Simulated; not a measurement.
**The vacancy V_O (site 2) in Li3VO4 (Pmn2_1) at charge +1**

One charge state (+1) of a vacancy in Li3VO4 (Pmn2_1), run in a cell of 64 host atoms with 1 O taken out.

Program: an electronic-structure code. Level of theory: plane-wave PAW DFT, LDA; relaxation and single points of a defect supercell at fixed charge in a uniform background. Results are calculated unless marked as measured.

### Step 1. Starting point

The cell holds 63 atoms: 24 Li, 8 V and 31 O. Its edges and angles: a = 9.480 Å, b = 9.480 Å, c = 9.480 Å, α = 98.5°, β = 111.6°, γ = 119.0°. It derives from Li3VO4 (space group Pmn2_1). Nearest the centre at fractional (0.373, 0.555, 0.318): V30 at 1.70 Å, Li5 at 1.92 Å, Li10 at 1.92 Å, Li20 at 1.94 Å, O62 at 2.76 Å, O45 at 2.81 Å, O50 at 2.81 Å, Li17 at 2.89 Å. The cell carries charge +1.

The host's dielectric constants go in as inputs: (3.25, 3.13, 3.33) for the electrons alone, (6.65, 6.29, 7.70) with the ions, from a response run on this crystal (DFPT, PBEsol) at that run's own cell.

The cell's shortest repeat is 9.5 Å.

Spin is on, and the cell's moment is fixed at 1 μB.

### Step 2. Relaxing the atoms, LDA

Random displacements of about 0.08 Å break the site symmetry at the start, so that the relaxation can reach a distorted minimum if there is one. Forces are taken at the zone centre alone. The cell holds 1 electron fewer than the neutral one, with a uniform background that keeps it neutral on the whole. The electron count is odd, so at least one spin is unpaired; this run locks the moment at 1 μB.

qp1_M1.relax_smeared/input.yaml

```yaml
crystal:
  lattice:
    - [-6.18849639, 5.3281041, 4.81457782]
    - [6.18849639, -5.3281041, 4.81457782]
    - [6.18849639, 5.3281041, -4.81457782]
  atoms:
    - { symbol: Li, position: [0.33902081, 0.12914488, 0.45730093] }
    - { symbol: Li, position: [0.33902081, 0.62914488, 0.95730093] }
    - { symbol: Li, position: [0.83902081, 0.12914488, 0.95730093] }
    - { symbol: Li, position: [0.83902081, 0.62914488, 0.45730093] }
    - { symbol: Li, position: [0.42184395, 0.38171988, 0.29269907] }
    - { symbol: Li, position: [0.42184395, 0.88171988, 0.79269907] }
    - { symbol: Li, position: [0.92184395, 0.38171988, 0.79269907] }
    - { symbol: Li, position: [0.92184395, 0.88171988, 0.29269907] }
    - { symbol: Li, position: [0.42184395, 0.12914488, 0.04012407] }
    - { symbol: Li, position: [0.42184395, 0.62914488, 0.54012407] }
    - { symbol: Li, position: [0.92184395, 0.12914488, 0.54012407] }
    - { symbol: Li, position: [0.92184395, 0.62914488, 0.04012407] }
    - { symbol: Li, position: [0.33902081, 0.38171988, 0.70987593] }
    - { symbol: Li, position: [0.33902081, 0.88171988, 0.20987593] }
    - { symbol: Li, position: [0.83902081, 0.38171988, 0.20987593] }
    - { symbol: Li, position: [0.83902081, 0.88171988, 0.70987593] }
    - { symbol: Li, position: [0.09032445, 0.25564519, 0.33467926] }
    - { symbol: Li, position: [0.09032445, 0.75564519, 0.83467926] }
    - { symbol: Li, position: [0.59032445, 0.25564519, 0.83467926] }
    - { symbol: Li, position: [0.59032445, 0.75564519, 0.33467926] }
    - { symbol: Li, position: [0.17096593, 0.25564519, 0.91532074] }
    - { symbol: Li, position: [0.17096593, 0.75564519, 0.41532074] }
    - { symbol: Li, position: [0.67096593, 0.25564519, 0.41532074] }
    - { symbol: Li, position: [0.67096593, 0.75564519, 0.91532074] }
    - { symbol: V, position: [0.08521513, 0.00074878, 0.08446634] }
    - { symbol: V, position: [0.08521513, 0.50074878, 0.58446634] }
    - { symbol: V, position: [0.58521513, 0.00074878, 0.58446634] }
    - { symbol: V, position: [0.58521513, 0.50074878, 0.08446634] }
    - { symbol: V, position: [0.16628244, 0.00074878, 0.66553366] }
    - { symbol: V, position: [0.16628244, 0.50074878, 0.16553366] }
    - { symbol: V, position: [0.66628244, 0.00074878, 0.16553366] }
    - { symbol: V, position: [0.66628244, 0.50074878, 0.66553366] }
    - { symbol: O, position: [0.21600808, 0.16916639, 0.27390819] }
    - { symbol: O, position: [0.21600808, 0.66916639, 0.77390819] }
    - { symbol: O, position: [0.71600808, 0.16916639, 0.77390819] }
    - { symbol: O, position: [0.71600808, 0.66916639, 0.27390819] }
    - { symbol: O, position: [0.40996994, 0.32435988, 0.08561006] }
    - { symbol: O, position: [0.40996994, 0.82435988, 0.58561006] }
    - { symbol: O, position: [0.90996994, 0.32435988, 0.58561006] }
    - { symbol: O, position: [0.90996994, 0.82435988, 0.08561006] }
    - { symbol: O, position: [0.21600808, 0.44209989, 0.54684169] }
    - { symbol: O, position: [0.21600808, 0.94209989, 0.04684169] }
    - { symbol: O, position: [0.71600808, 0.44209989, 0.04684169] }
    - { symbol: O, position: [0.71600808, 0.94209989, 0.54684169] }
    - { symbol: O, position: [0.1452582, 0.44209989, 0.97609181] }
    - { symbol: O, position: [0.1452582, 0.94209989, 0.47609181] }
    - { symbol: O, position: [0.6452582, 0.44209989, 0.47609181] }
    - { symbol: O, position: [0.6452582, 0.94209989, 0.97609181] }
    - { symbol: O, position: [0.1452582, 0.16916639, 0.70315831] }
    - { symbol: O, position: [0.1452582, 0.66916639, 0.20315831] }
    - { symbol: O, position: [0.6452582, 0.16916639, 0.20315831] }
    - { symbol: O, position: [0.6452582, 0.66916639, 0.70315831] }
    - { symbol: O, position: [0.37265741, 0.05501311, 0.81764429] }
    - { symbol: O, position: [0.37265741, 0.55501311, 0.31764429] }
    - { symbol: O, position: [0.87265741, 0.05501311, 0.31764429] }
    - { symbol: O, position: [0.87265741, 0.55501311, 0.81764429] }
    - { symbol: O, position: [0.48736882, 0.05501311, 0.43235571] }
    - { symbol: O, position: [0.48736882, 0.55501311, 0.93235571] }
    - { symbol: O, position: [0.98736882, 0.05501311, 0.93235571] }
    - { symbol: O, position: [0.98736882, 0.55501311, 0.43235571] }
    - { symbol: O, position: [0.48874982, 0.32435988, 0.66438994] }
    - { symbol: O, position: [0.48874982, 0.82435988, 0.16438994] }
    - { symbol: O, position: [0.98874982, 0.32435988, 0.16438994] }
    - { symbol: O, position: [0.98874982, 0.82435988, 0.66438994] }
  supercell: [1, 1, 1]
  defects: [{ vacancy: 53 }]
total_charge: 1
basis:
  ecutwfc: 700
  xc_grid: 2
hamiltonian:
  xc: lda
kpoints:
  mp_grid: { grid: [1, 1, 1] }
magnetization:
  spin_polarized: true
  initial_magnetization: 1
  spin_locking: { lock_magnetization: hard }
scf:
  occupations: { method: fermi_dirac, width: 0.01 }
  max_iter: 100
output:
  forces: true
  charged_corrections: { epsilon: [3.25, 3.13, 3.33], static_epsilon: [6.65, 6.29, 7.7] }
relax:
  f_tol: 0.01
  max_steps: 80
  random_displacement: { amplitude: 0.08, seed: 7 }
checkpoint:
  write: "../qp1_M1.relax_smeared.run"
  compress: false
  write_wavefunctions: true
  write_every: 100000
```

The run is started by

```bash
$ dft run input.yaml --threads 4 --pin off --max-ram 7536MiB --backend cpu --events-out ev --progress --plain --runs-dir out
```

Numbers of over 12 decimals in the logs are rounded to 6 here.

The program printed:

```text
[... repeated set-up lines and file paths are left out, and long positions are rounded to six places ...]
Engine: dft, x86_64-unknown-linux-gnu
Pseudopotentials: kind: paw
Pseudopotential: Li, paw, valence charge 3, recommended cutoff 420 eV (normal), Li.paw
Pseudopotential: V, paw, valence charge 13, recommended cutoff 420 eV (normal), V.paw
Pseudopotential: O, paw, valence charge 6, recommended cutoff 420 eV (normal), O.paw
Functional definition: SPW92
  exchange = slater_x
  correlation = pw_c
Crystal: 63 atoms, lattice volume = 635.003 Å³
Basis set: ecut = 700 eV, 26733 PW (Γ), exchange–correlation on 180×180×180 points (8 copies of the dense FFT grid, shifted against one another)
Bands: 244, of which v1, the nominal top of the filled ones, is band 181 counted from 1 (180 counted from 0)
Symmetry: 1 space group operations
k-points: 1
Non-local potential: Li, projectors of the file, l = 0: 3, l = 1: 2, l = 2: 1
Non-local potential: V, projectors of the file, l = 0: 3, l = 1: 2, l = 2: 3, l = 3: 1
Non-local potential: O, projectors of the file, l = 0: 2, l = 1: 2, l = 2: 1
PAW form: soft (Blöchl's): semilocal exchange-correlation on the pseudo side does not see the compensation charge
PAW frozen core: V, regenerated for the run's functional, and the local potential with it (the file was generated under x = pbe(κ = 0.804, μ = 0.219515), c = pbe(β = 0.066725))
PAW frozen core: O, regenerated for the run's functional, and the local potential with it (the file was generated under x = pbe(κ = 0.804, μ = 0.219515), c = pbe(β = 0.066725))
PAW one-centre angular grid: Li, 110 points (default); XC on 64 Gauss nodes
PAW one-centre angular grid: V, 590 points (default); XC on 64 Gauss nodes
PAW one-centre angular grid: O, 110 points (default); XC on 64 Gauss nodes
Initial density: superposition of atomic densities (chi_scale 0.1, normalization cell, long waves kept (reshape's long-wave potential 0.27 eV rms))
Starting moments: Σ|m| = 1 μB on 63 of 63 sites
Initial wavefunctions: pseudopotential atomic-orbital guess
Functional: x = slater, c = lda
SCF iter   1: F=—  HF=-44927.024097 eV  |F-HF|=—  |Δ(HF+E_count)|=         —  Δρ=3.58e-2 (↑3.58e-2 ↓3.46e-2)  dr2=3.41e1  dr2_m=1.10e-1  M=1.000 μB ∫|m|=1.027 μB  β_m=0.30  ethr=3.10e-3  ⟨swp⟩=5.0  Hψ=1584  notcnv=0  defer=46
preconditioner: auto → Resta (q_TF=auto, 2.483 Å⁻¹)  ε∞=5.1  [insulator: Δε(μ)=0.222 eV  Ē_g=11.530 eV  σ=0.010 eV  W_gap=1.00  n_scr=162 (ndim 8)  ℏωp=23.3 eV  f_vac=0.000  D(μ)=0.00/eV (n_scr^D=0)  ε∞_Penn≈5.1]
spin=Collinear: Resta preconditioning applied to the charge; magnetization (m = ρ↑ − ρ↓) channel mixes plain (no charge-response kernel on spin).
SCF iter   2: F=—  HF=-44964.778416 eV  |F-HF|=—  |Δ(HF+E_count)|=    3.78e1  Δρ=2.14e-2 (↑2.14e-2 ↓2.08e-2)  dr2=1.26e1  dr2_m=8.16e-2  M=1.000 μB ∫|m|=1.027 μB  β_m=0.49  ethr=3.10e-3  ⟨swp⟩=2.0  Hψ=870  notcnv=0  defer=116
SCF iter   3: F=—  HF=-45006.017559 eV  |F-HF|=—  |Δ(HF+E_count)|=    4.12e1  Δρ=8.92e-3 (↑8.92e-3 ↓8.91e-3)  dr2=2.21e0  dr2_m=2.68e-2  M=1.000 μB ∫|m|=1.029 μB  β_m=0.68  ethr=3.10e-3  ⟨swp⟩=2.5  Hψ=809  notcnv=0  defer=117
SCF iter   4: F=—  HF=-45009.926686 eV  |F-HF|=—  |Δ(HF+E_count)|=    3.91e0  Δρ=3.50e-3 (↑2.95e-3 ↓3.50e-3)  dr2=3.40e-1  dr2_m=2.94e-3  M=1.000 μB ∫|m|=1.070 μB  β_m=0.83  ethr=6.11e-4  ⟨swp⟩=3.0  Hψ=687  notcnv=0  defer=117
SCF iter   5: F=—  HF=-45009.962488 eV  |F-HF|=—  |Δ(HF+E_count)|=   3.58e-2  Δρ=1.56e-3 (↑1.56e-3 ↓9.52e-4)  dr2=3.69e-2  dr2_m=8.04e-4  M=1.000 μB ∫|m|=1.118 μB  β_m=0.76  ethr=9.41e-5  ⟨swp⟩=3.5  Hψ=949  notcnv=0  defer=114
SCF iter   6: F=—  HF=-45009.970275 eV  |F-HF|=—  |Δ(HF+E_count)|=         —  Δρ=7.48e-4 (↑7.48e-4 ↓6.68e-4)  dr2=1.35e-2  dr2_m=2.73e-4  M=1.000 μB ∫|m|=1.145 μB  β_m=0.76  ethr=1.02e-5  ⟨swp⟩=3.0  Hψ=866  notcnv=0  defer=114
Mixer restart at iter 6: flushing history
SCF iter   7: F=—  HF=-45009.975209 eV  |F-HF|=—  |Δ(HF+E_count)|=   4.93e-3  Δρ=3.02e-4 (↑3.00e-4 ↓3.02e-4)  dr2=1.33e-3  dr2_m=3.93e-5  M=1.000 μB ∫|m|=1.150 μB  β_m=0.74  ethr=3.75e-6  ⟨swp⟩=2.0  Hψ=793  notcnv=0  defer=114
SCF iter   8: F=—  HF=-45009.974859 eV  |F-HF|=—  |Δ(HF+E_count)|=   3.50e-4  Δρ=1.05e-4 (↑1.04e-4 ↓1.05e-4)  dr2=3.76e-4  dr2_m=8.73e-6  M=1.000 μB ∫|m|=1.151 μB  β_m=0.81  ethr=3.69e-7  ⟨swp⟩=2.0  Hψ=860  notcnv=0  defer=114
SCF iter   9: F=—  HF=-45009.974882 eV  |F-HF|=—  |Δ(HF+E_count)|=   2.30e-5  Δρ=4.55e-5 (↑4.23e-5 ↓4.55e-5)  dr2=6.38e-5  dr2_m=1.48e-6  M=1.000 μB ∫|m|=1.151 μB  β_m=0.90  ethr=1.04e-7  ⟨swp⟩=2.0  Hψ=594  notcnv=0  defer=114
SCF iter  10: F=—  HF=-45009.974880 eV  |F-HF|=—  |Δ(HF+E_count)|=   1.93e-6  Δρ=2.07e-5 (↑2.07e-5 ↓1.90e-5)  dr2=1.42e-5  dr2_m=1.62e-7  M=1.000 μB ∫|m|=1.152 μB  β_m=0.86  ethr=1.77e-8  ⟨swp⟩=2.0  Hψ=615  notcnv=0  defer=114
SCF iter  11: F=—  HF=-45009.974880 eV  |F-HF|=—  |Δ(HF+E_count)|=   2.56e-7  Δρ=1.34e-5 (↑1.34e-5 ↓1.32e-5)  dr2=6.07e-6  dr2_m=4.05e-9  M=1.000 μB ∫|m|=1.152 μB  β_m=0.83  ethr=3.95e-9  ⟨swp⟩=2.0  Hψ=830  notcnv=0  defer=114
SCF iter  12: F=—  HF=-45009.974880 eV  |F-HF|=—  |Δ(HF+E_count)|=   7.25e-9  Δρ=1.84e-6 (↑1.75e-6 ↓1.84e-6)  dr2=1.10e-7  dr2_m=4.77e-9  M=1.000 μB ∫|m|=1.152 μB  β_m=0.91  ethr=1.68e-9  ⟨swp⟩=2.0  Hψ=706  notcnv=0  defer=114
SCF iter  13: F=-45009.974880 eV  HF=-45009.974880 eV  |F-HF|=7.73e-8  |Δ(HF+E_count)|=   2.26e-9  Δρ=1.83e-6 (↑1.83e-6 ↓1.79e-6)  dr2=8.24e-8  dr2_m=1.35e-10  M=1.000 μB ∫|m|=1.152 μB  ethr=3.05e-11  ⟨swp⟩=1.0  Hψ=1341  notcnv=0
SCF 1 converged in 13 iterations: F = -45009.974880 eV  dr2 = 8.24e-8
  greatest PAW one-centre occupation: 1.000 electrons in one spin orbital (limit 2), on the Li atom at site 12 (counted from 0), in its partial waves of l = 0
relax step   1: F+E_penalty+E_count = -45009.97488004 eV  Δ(F+E_penalty+E_count) = +0.000e0 eV  max|allowed force component| = 6.503e0 eV/Å  Δτ_max = 0.0000 Å  (13 SCF iters, dr2 threshold 2.50e-6 eV, accepted)
[... the SCF cycles and remarks between the steps are left out from here to the last step ...]
relax step   2: F+E_penalty+E_count = -45012.78362810 eV  Δ(F+E_penalty+E_count) = -2.809e0 eV  max|allowed force component| = 2.828e0 eV/Å  Δτ_max = 0.1930 Å  (7 SCF iters, dr2 threshold 1.00e-4 eV, accepted)
relax step   3: F+E_penalty+E_count = -45013.80731966 eV  Δ(F+E_penalty+E_count) = -1.024e0 eV  max|allowed force component| = 8.006e-1 eV/Å  Δτ_max = 0.2000 Å  (7 SCF iters, dr2 threshold 1.00e-4 eV, accepted)
relax step   4: F+E_penalty+E_count = -45013.92889322 eV  Δ(F+E_penalty+E_count) = -1.216e-1 eV  max|allowed force component| = 1.236e-1 eV/Å  Δτ_max = 0.0828 Å  (7 SCF iters, dr2 threshold 5.14e-5 eV, accepted)
relax step   5: F+E_penalty+E_count = -45013.94127965 eV  Δ(F+E_penalty+E_count) = -1.239e-2 eV  max|allowed force component| = 7.568e-2 eV/Å  Δτ_max = 0.0492 Å  (7 SCF iters, dr2 threshold 9.54e-7 eV, accepted)
relax step   6: F+E_penalty+E_count = -45013.94972808 eV  Δ(F+E_penalty+E_count) = -8.448e-3 eV  max|allowed force component| = 2.563e-2 eV/Å  Δτ_max = 0.1135 Å  (8 SCF iters, dr2 threshold 3.58e-7 eV, accepted)
SCF iter   1: F=—  HF=-45013.949387 eV  |F-HF|=—  |Δ(HF+E_count)|=         —  Δρ=2.69e-4 (↑2.69e-4 ↓1.88e-4)  dr2=6.40e-4  dr2_m=7.13e-5  M=1.000 μB ∫|m|=1.177 μB  β_m=0.65  ethr=1.34e-6  ⟨swp⟩=4.0  Hψ=1151  notcnv=0  defer=118
SCF iter   2: F=—  HF=-45013.950179 eV  |F-HF|=—  |Δ(HF+E_count)|=   7.92e-4  Δρ=9.31e-5 (↑9.31e-5 ↓7.65e-5)  dr2=8.94e-5  dr2_m=9.93e-6  M=1.000 μB ∫|m|=1.177 μB  β_m=0.58  ethr=1.77e-7  ⟨swp⟩=2.0  Hψ=841  notcnv=0  defer=118
SCF iter   3: F=—  HF=-45013.950179 eV  |F-HF|=—  |Δ(HF+E_count)|=   3.09e-7  Δρ=2.69e-5 (↑2.69e-5 ↓2.52e-5)  dr2=1.38e-5  dr2_m=7.15e-7  M=1.000 μB ∫|m|=1.176 μB  β_m=0.68  ethr=2.48e-8  ⟨swp⟩=2.0  Hψ=773  notcnv=0  defer=118
SCF iter   4: F=—  HF=-45013.950180 eV  |F-HF|=—  |Δ(HF+E_count)|=   6.03e-7  Δρ=6.92e-6 (↑6.92e-6 ↓6.50e-6)  dr2=1.75e-6  dr2_m=1.11e-8  M=1.000 μB ∫|m|=1.176 μB  β_m=0.84  ethr=3.81e-9  ⟨swp⟩=2.0  Hψ=804  notcnv=0  defer=118
SCF iter   5: F=—  HF=-45013.950180 eV  |F-HF|=—  |Δ(HF+E_count)|=   3.61e-7  Δρ=2.43e-6 (↑2.43e-6 ↓2.31e-6)  dr2=1.83e-7  dr2_m=5.78e-10  M=1.000 μB ∫|m|=1.176 μB  β_m=0.90  ethr=4.84e-10  ⟨swp⟩=2.0  Hψ=829  notcnv=0  defer=118
SCF iter   6: F=—  HF=-45013.950180 eV  |F-HF|=—  |Δ(HF+E_count)|=   7.87e-9  Δρ=9.06e-7 (↑9.06e-7 ↓8.50e-7)  dr2=2.22e-8  dr2_m=4.82e-11  M=1.000 μB ∫|m|=1.176 μB  β_m=0.95  ethr=5.06e-11  ⟨swp⟩=2.0  Hψ=848  notcnv=0  defer=118
SCF iter   7: F=-45013.950180 eV  HF=-45013.950180 eV  |F-HF|=1.75e-8  |Δ(HF+E_count)|=   1.40e-8  Δρ=7.25e-7 (↑7.25e-7 ↓7.22e-7)  dr2=2.06e-8  dr2_m=3.47e-12  M=1.000 μB ∫|m|=1.176 μB  ethr=6.14e-12  ⟨swp⟩=1.0  Hψ=1344  notcnv=0
SCF 7 converged in 7 iterations: F = -45013.950180 eV  dr2 = 2.06e-8
relax step   7: F+E_penalty+E_count = -45013.95017987 eV  Δ(F+E_penalty+E_count) = -4.518e-4 eV  max|allowed force component| = 5.176e-3 eV/Å  Δτ_max = 0.0069 Å  (7 SCF iters, accepted)
NSCF: frozen V_eff on 1 k-points
the band table was solved once a step of the walk had ended and its energy, with any forces and stress, was formed, with the checks that follow a solve (1922 applications of the Hamiltonian). They found nothing against the state; [...]
SCF converged after 7 iterations
Stability checked in part: among states of this total moment the steps that led to this state did not find it unstable. No probe was made; neither looks for a lower state of another moment (fixed_total_moment; see scf.lower_state_search)
Magnetization: 1.0000 μB (181.0000 up, 180.0000 down)
Absolute magnetization: 1.1775 μB (∫|ρ↑−ρ↓|, with the PAW one-centre terms)
Spin contamination: 0.0051 ħ² per cell (⟨S²⟩ above its minimum at these occupations)
Per-site moments (μB) at R_I (Å): [(5.030793445294783e-5, 0.785082), (-7.935048373401018e-5, 0.784292), (-9.418386549016194e-5, 0.784703), [... 60 left out ...]
Free energy (F): -45013.950180 eV
Harris-Foulkes:  -45013.950180 eV  (|F-HF|=1.75e-8)
Internal energy: -45013.950180 eV  (E = F + TS)
E sigma→0 (E₀):  -45013.950180 eV
Fermi energy:    5.635633 (↑ 5.881559, ↓ 4.650897) eV
--- Per-component energies (eV) ---
  E_band       = -4821.623730
  E_kinetic    = 8647.349160
  E_local      = -28528.809950  (includes V_loc(G=0)·N_el)
  E_nonlocal   = 401.328657
  E_hartree    = 11092.027620
  E_xc         = -3541.903392
  E_vxc        = -4548.077237  (∫ρ·V_xc dr)
  E_paw        = -13483.250229  (= ΣΔE_a)
  E_vpaw       = -2977.472431  (= ΣTr[D̂ρ^β])
  E_aug_tail   = 0.006385  (compensation charges beyond the density's cutoff)
  E_ewald      = -19606.472195
  E_core_change = 5.773764  (= ΣΔE_core)
  E_smearing   = -0.000000  (= −TS)
  E_closure    = 0.000000  (closes the sum)
  E_deformation_potential = 15.701726  (in the stress; not in F)
  Σ components = -45013.950180   (vs F -45013.950180, Δ=0.00e0)
--- Forces (eV/Å), atoms counted from 1 ---
  atom   1  Li     0.00039069    -0.00035744     0.00044550
  atom   2  Li    -0.00004326     0.00098289     0.00076272
  [... 2 atoms left out ...]
  atom   5  Li     0.00043039    -0.00085728    -0.00020316
  [... 4 atoms left out ...]
  atom  10  Li    -0.00016683    -0.00053412    -0.00063320
  [... 6 atoms left out ...]
  atom  17  Li    -0.00007008    -0.00022145     0.00517544
  [... 2 atoms left out ...]
  atom  20  Li     0.00003496     0.00281792     0.00141477
  [... 9 atoms left out ...]
  atom  30  V     -0.00059096     0.00190139    -0.00361180
  [... 2 atoms left out ...]
  atom  33  O     -0.00011661    -0.00056981    -0.00195758
  [... 11 atoms left out ...]
  atom  45  O     -0.00028093    -0.00180628     0.00134769
  [... 4 atoms left out ...]
  atom  50  O      0.00053514    -0.00197788     0.00152096
  [... 10 atoms left out ...]
  atom  61  O      0.00006836    -0.00114778    -0.00265871
  atom  62  O      0.00000924     0.00173428     0.00485209
  [... 1 atom left out ...]
  max |Σ_I F_I| component: 8.78e-6 eV/Å
--- Charged-cell corrections in eV (Makov–Payne, q = +1.000 e, ε = [6.650, 6.290, 7.700]) ---
  F (periodic)     = -45013.950180  (uncorrected; the corrections below are reported, never added to it)
  E_corr1          = +0.351891  (monopole, q²α_M/2ε̄L, of the cell on which ε is isotropic)
  F Makov-Payne    = -45013.598289  (F + E_corr1; no measured alignment; for a localised charge, not one spread in a band: unchecked)
  no potential alignment in this run, which stands beside a crystal: run the host's input off dft write-host-input, and read the two finished runs by dft place-levels (neither reads a slab, a wire or a sheet, whose cell leaves a vacuum)
--- Band table (eV) ---
  k-point 0 ↑: bands = ["-59.4745", "-59.2892", "-59.2183", "-59.2181", [... 236 left out ...] "13.6537", "13.9153", "14.0585", "14.1503"]
  k-point 0 ↓: bands = ["-59.2855", "-59.2168", "-59.2166", "-59.1932", [... 236 left out ...] "13.6993", "13.9389", "14.1557", "14.1622"]
--- Relaxed structure (7 steps of the walk, 7 accepted, 0 SCFs on fresh bases) ---
  F+E_penalty+E_count = -45013.95017987 eV   max|allowed force component| = 5.176e-3 eV/Å
  atoms:
    - { symbol: Li, position: [0.337287, 0.128650, 0.458513] }
    - { symbol: Li, position: [0.337692, 0.629666, 0.952508] }
    [... 2 atoms left out ...]
    - { symbol: Li, position: [0.426517, 0.352800, 0.288550] }
    [... 4 atoms left out ...]
    - { symbol: Li, position: [0.426532, 0.639082, 0.574767] }
    [... 6 atoms left out ...]
    - { symbol: Li, position: [0.081458, 0.245280, 0.337282] }
    [... 2 atoms left out ...]
    - { symbol: Li, position: [0.650527, 0.812694, 0.338924] }
    [... 9 atoms left out ...]
    - { symbol: V, position: [0.144902, 0.497053, 0.148959] }
    [... 2 atoms left out ...]
    - { symbol: O, position: [0.212918, 0.170360, 0.274383] }
    [... 11 atoms left out ...]
    - { symbol: O, position: [0.144185, 0.441891, 0.971800] }
    [... 4 atoms left out ...]
    - { symbol: O, position: [0.144189, 0.673497, 0.203402] }
    [... 10 atoms left out ...]
    - { symbol: O, position: [0.480786, 0.821496, 0.160384] }
    - { symbol: O, position: [0.990192, 0.324139, 0.167161] }
    [... 1 atom left out ...]
```

Elapsed: 35 s, on 4 threads of AMD EPYC 9R45, shared host; peak memory 2.3 GiB; 2.2 min of CPU time.

Relaxation path:

| step | energy less that of the first step (eV) | largest force component (eV/Å) |
| --- | --- | --- |
| 1 | 0.0000 | 6.5027 |
| 2 | -2.8087 | 2.8282 |
| 3 | -3.8324 | 0.8006 |
| 4 | -3.9540 | 0.1236 |
| 5 | -3.9664 | 0.0757 |
| 6 | -3.9748 | 0.0256 |
| 7 | -3.9753 | 0.0052 |

The atoms that moved most (Å, from the sites as typed, ahead of the random displacement, the mean shift of all atoms taken out):

| atom | dx | dy | dz | length |
| --- | --- | --- | --- | --- |
| Li20 | 0.000 | 0.049 | 0.546 | 0.548 |
| Li5 | -0.240 | 0.167 | -0.095 | 0.308 |
| Li10 | 0.240 | 0.166 | -0.094 | 0.307 |
| V30 | 0.000 | -0.173 | -0.039 | 0.177 |
| O54 | 0.000 | 0.000 | -0.132 | 0.132 |
| Li17 | 0.000 | 0.032 | -0.103 | 0.108 |
| Li8 | -0.045 | 0.030 | 0.020 | 0.058 |
| Li11 | 0.045 | 0.030 | 0.020 | 0.058 |

The largest force component ends at 0.0052 eV/Å, within the tolerance of 0.01 eV/Å. The energy fell by 3.98 eV, counted from the randomly displaced start.

The atoms nearest to the centre after the run:

| atom | distance (Å) |
| --- | --- |
| V30 | 1.889 |
| Li5 | 2.215 |
| Li10 | 2.225 |
| Li20 | 2.486 |
| O62 | 2.749 |
| O45 | 2.841 |
| O50 | 2.848 |
| Li17 | 2.995 |

[end of part 1 of 2]

[Logs are printed without paths, hosts, clocks, repeated set-up lines and the standing remarks that a program may print on its own settings, such as how far it seeks lower states.]

[Hosts, paths, dates, database ids (printed as entryN), source tags and the programs' standing remarks are cut or masked in the printed files.]

[A defect's name tells the site on which it was built; relaxed atoms can leave that site.]

[For some hosts the program warned that the k-mesh of the response run may be too coarse for force constants and the static dielectric constant; such warnings are not shown here.]
